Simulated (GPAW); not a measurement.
**GdZn: exchange couplings by hand from total energies**

Aim: get Heisenberg couplings of GdZn from the energies of collinear orders, with pencil and paper, and test them on an order left out of the fit.

Main program and level: GPAW 26.7.0; PBE with U = 6 eV on Gd f; plane waves with GPAW's PAW setups, scalar-relativistic.

**What experiment says.**

“The influence of Ga doping on magnetic properties, magnetocaloric effect, and electronic structure of pseudo-binary GdZn1-xGax (x = 0-0.1)” (2024, arxiv:2410.22504) reports for GdZn, CsCl-type cubic, by SQUID magnetometry, modified Arrott plot (polycrystalline): ordering temperature (Curie temperature, modified Arrott plot) 268.5 ± 0.1 K [from critical-behaviour analysis; dM/dT minimum gives 269 K].

The database entry behind the starting cell differs from later determinations by our own check (about 0.4 % long), so it need not match the best structure at ambient conditions.

## Step 1: Starting point

The structure is cubic, space group Pm-3m (No. 221). The conventional cell has a = 3.618 Å, b = 3.618 Å, c = 3.618 Å, α = 90.00°, β = 90.00°, γ = 90.00°. Gd has 8 Zn at 3.13 Å nearest. Zn has 8 Gd at 3.13 Å nearest. Farther neighbours are not listed.

Structure file:

```
Gd Zn
1.0
     3.61800    0.00000    0.00000
     0.00000    3.61800    0.00000
     0.00000    0.00000    3.61800
Gd Zn
1 1
Direct
  0.00000 0.00000 0.00000
  0.50000 0.50000 0.50000
```

## Step 2: The parallel order

All energies count from this run. A Hubbard U of customary size acts on the open shell; it was not fitted to this crystal.

Contents of order1.py:

```python
import json
import numpy as np
from ase import Atoms
from ase.parallel import paropen, parprint
from gpaw import GPAW

atoms = Atoms(['Gd', 'Zn'],
    cell=[[3.618, 0.0, 0.0],
         [0.0, 3.618, 0.0],
         [0.0, 0.0, 3.618]],
    scaled_positions=[[0.0, 0.0, 0.0],
         [0.5, 0.5, 0.5]],
    pbc=True,
    magmoms=[7.0, 0.0])
atoms.calc = GPAW(mode={'name': 'pw', 'ecut': 700},
    xc='PBE',
    kpts={'size': (8, 8, 8), 'gamma': True},
    occupations={'name': 'fermi-dirac', 'width': 0.05},
    convergence={'density': 1e-05, 'energy': 1e-05},
    maxiter=200,
    setups={'Gd': ':f,6.0'},
    symmetry={'tolerance': 1e-4},
    txt='order1.txt')
e = atoms.get_potential_energy(force_consistent=True)
res = {'free_energy': e, 'energy_sigma0': atoms.get_potential_energy(), 'fermi_energy': atoms.calc.get_fermi_level()}
res['moments'] = atoms.get_magnetic_moments().tolist()
res['total'] = atoms.get_magnetic_moment()
parprint('site moments (muB):', np.round(res['moments'], 3))
parprint(f"total moment: {res['total']:.3f} muB")
parprint(f'free energy: {e:.6f} eV')
atoms.calc.write('order1.gpw')
n = atoms.calc.get_pseudo_density()
up, down = (atoms.calc.get_pseudo_density(spin=i) for i in (0, 1))
np.savez('grids.npz', density=n, spin=up - down)
with paropen('results.json', 'w') as f:
    json.dump(res, f)
```

Started as:

```sh
> OMP_NUM_THREADS=1 mpirun -n 4 gpaw python order1.py > order1.log
```

The log of the run:

```text
site moments (muB): [7.095 0.017]
total moment: 7.661 muB
free energy: -15.547446 eV

--- order1.txt ---
Input parameters:
  mode=PW(ecut=700),
  convergence={'density': 1e-05, 'energy': 1e-05},
  kpts=MonkhorstPack(size=(8, 8, 8), gamma=True),
  maxiter=200,
  occupations=Occupations(name='fermi-dirac', width=0.05),
  setups={'Gd': ':f,6.0'},
  symmetry=Symmetry(tolerance=0.0001),
  xc=XC(name='PBE')

[...]
|         10 |         0.292 |     1.000 |         8.595 |     0.000 |
[...]
|         19 |        12.200 |     0.000 |        13.371 |     0.000 |
|         20 |        12.200 |     0.000 |        13.371 |     0.000 |
|         21 |        12.200 |     0.000 |        13.371 |     0.000 |
|        ... |               |           |               |           |
|         26 |        19.973 |     0.000 |        20.574 |     0.000 |

No gap
No difference between direct/indirect transitions

[key lines of the parts left out:]
Free energy:     -15.547446
Converged in 13 steps
dipole moment: (-20.231501, -20.231501, -20.231501)  # |e|*Ang
Fermi level: 8.067
```

The job ended after 21 s (4 MPI ranks of Intel Xeon Platinum 8488C (Sapphire Rapids), shared host; peak memory 0.9 GiB).

Spin moment in the augmentation sphere by atom:

```
atom  spin moment in the augmentation sphere (μB)
 Gd1                                         7.09
 Zn2                                         0.02
```

Numbers from this step:

- magnetization: 7.661 μB
- final state: ferromagnetic

After 13 cycles the largest moment stands at 7.09 μB.

## Step 3: The orders used for the fit

The other orders were run with the same settings, on meshes that hold the same points. Free energies (smearing 0.05 eV, its entropy term included) are divided by the number of Gd atoms; q is in fractions of the reciprocal vectors of the first run's cell.

| order | atoms | mesh | free energy (eV) | eV per Gd | largest moment (μB) |
| --- | --- | --- | --- | --- | --- |
| F + | 2 | 8×8×8 | -15.5474 | -15.5474 | 7.09 |
| AF q=(1/2,1/2,1/2) +- | 4 | 4×8×8 | -30.9600 | -15.4800 | 7.02 |
| AF q=(0,1/2,1/2) +- | 4 | 8×4×8 | -30.9944 | -15.4972 | 7.05 |

## Step 4: Counting neighbours

With E = −Σ J e_i·e_j over ordered pairs of unit vectors, turning a neighbour from parallel to opposed costs 2J a Gd atom. So an order lies 2 Σ n J over the parallel one, n being the opposed neighbours in each shell.

```csv
shell,distance (Å),neighbours,"opposed in AF q=(1/2,1/2,1/2) +-","opposed in AF q=(0,1/2,1/2) +-","opposed in AF q=(0,0,1/2) +-"
J1,3.62,6,6,4,2
J2,5.12,12,0,8,8
J3,6.27,8,8,0,8
```

Only J1 and J2 are kept.

## Step 5: Solving

```
2 × 6 × J1 = +67.47 meV    (AF q=(1/2,1/2,1/2) +-)
2 × 4 × J1 + 2 × 8 × J2 = +50.27 meV    (AF q=(0,1/2,1/2) +-)
J1 = +5.62 meV
J2 = +0.33 meV
```

## Step 6: The test

The couplings now give the orders that were left out:

```
2 × 2 × (+5.62) + 2 × 8 × (+0.33) = +27.76 meV    (AF q=(0,0,1/2) +-)
```

The runs themselves:

| order | atoms | mesh | free energy (eV) | eV per Gd | largest moment (μB) | over the parallel order (meV) | foretold (meV) |
| --- | --- | --- | --- | --- | --- | --- | --- |
| AF q=(0,0,1/2) +- | 4 | 8×8×4 | -31.0393 | -15.5196 | 7.07 | +27.80 | +27.76 |

## Step 7: Mean-field temperature

```
gain of F + over disorder = (6 − 2 × 0) × (+5.62) + (12 − 2 × 0) × (+0.33) = 37.7 meV
T = 2 × 37.7 / (3 × 0.08617) = 292 K
```

## Step 8: Outcome

```yaml
j1_gd_gd_at_3p62_a: 5.62 meV
j2_gd_gd_at_5p12_a: 0.33 meV
largest_miss_on_the_orders_left_out: 0.040 meV
mean_field_ordering_temperature: 292 K
```

The model misses the order left out by 0.040 meV, 0.059 % of the span of the orders, so it holds on this test. The first dropped shell that the test feels is J3 at 6.27 Å. The site moments spread by 1.1 % over the orders. In a metal couplings reach far, and the mesh was not tested. The couplings are effective ones: further shells with opposed neighbours are folded into them or show in the miss. Mean field overstates the temperature of the model, and classical spins understate it for small quantum spins, by up to the factor (S+1)/S: about 1.3 for a moment of this size. A miss or a match within these factors says little. The f shell is half filled, so the spin-only picture is fair.

Computed beside measured:

| quantity | measured | PBE with U = 6 eV on Gd f |
| --- | --- | --- |
| ordering temperature (mean field) (K) | 268.5 | 292 (+8.6 %) |

Measured values from arxiv:2410.22504 (2024).

**Verdict.** The ordering temperature is off by +8.6 %: fair agreement. No cell relaxation is part of this session.

[Logs and program files are shortened in this print: banners, set-up blocks, solver, clock and traceback lines can be left out without a mark of their own.]

[Logs are printed without paths, hosts, clocks, repeated set-up lines and the standing remarks that a program may print on its own settings, such as how far it seeks lower states.]

[Hosts, paths, dates, database ids (printed as entryN), source tags and the programs' standing remarks are cut or masked in the printed files.]

[Where a cell is said to come from a database of computed structures, the database is the Materials Project.]
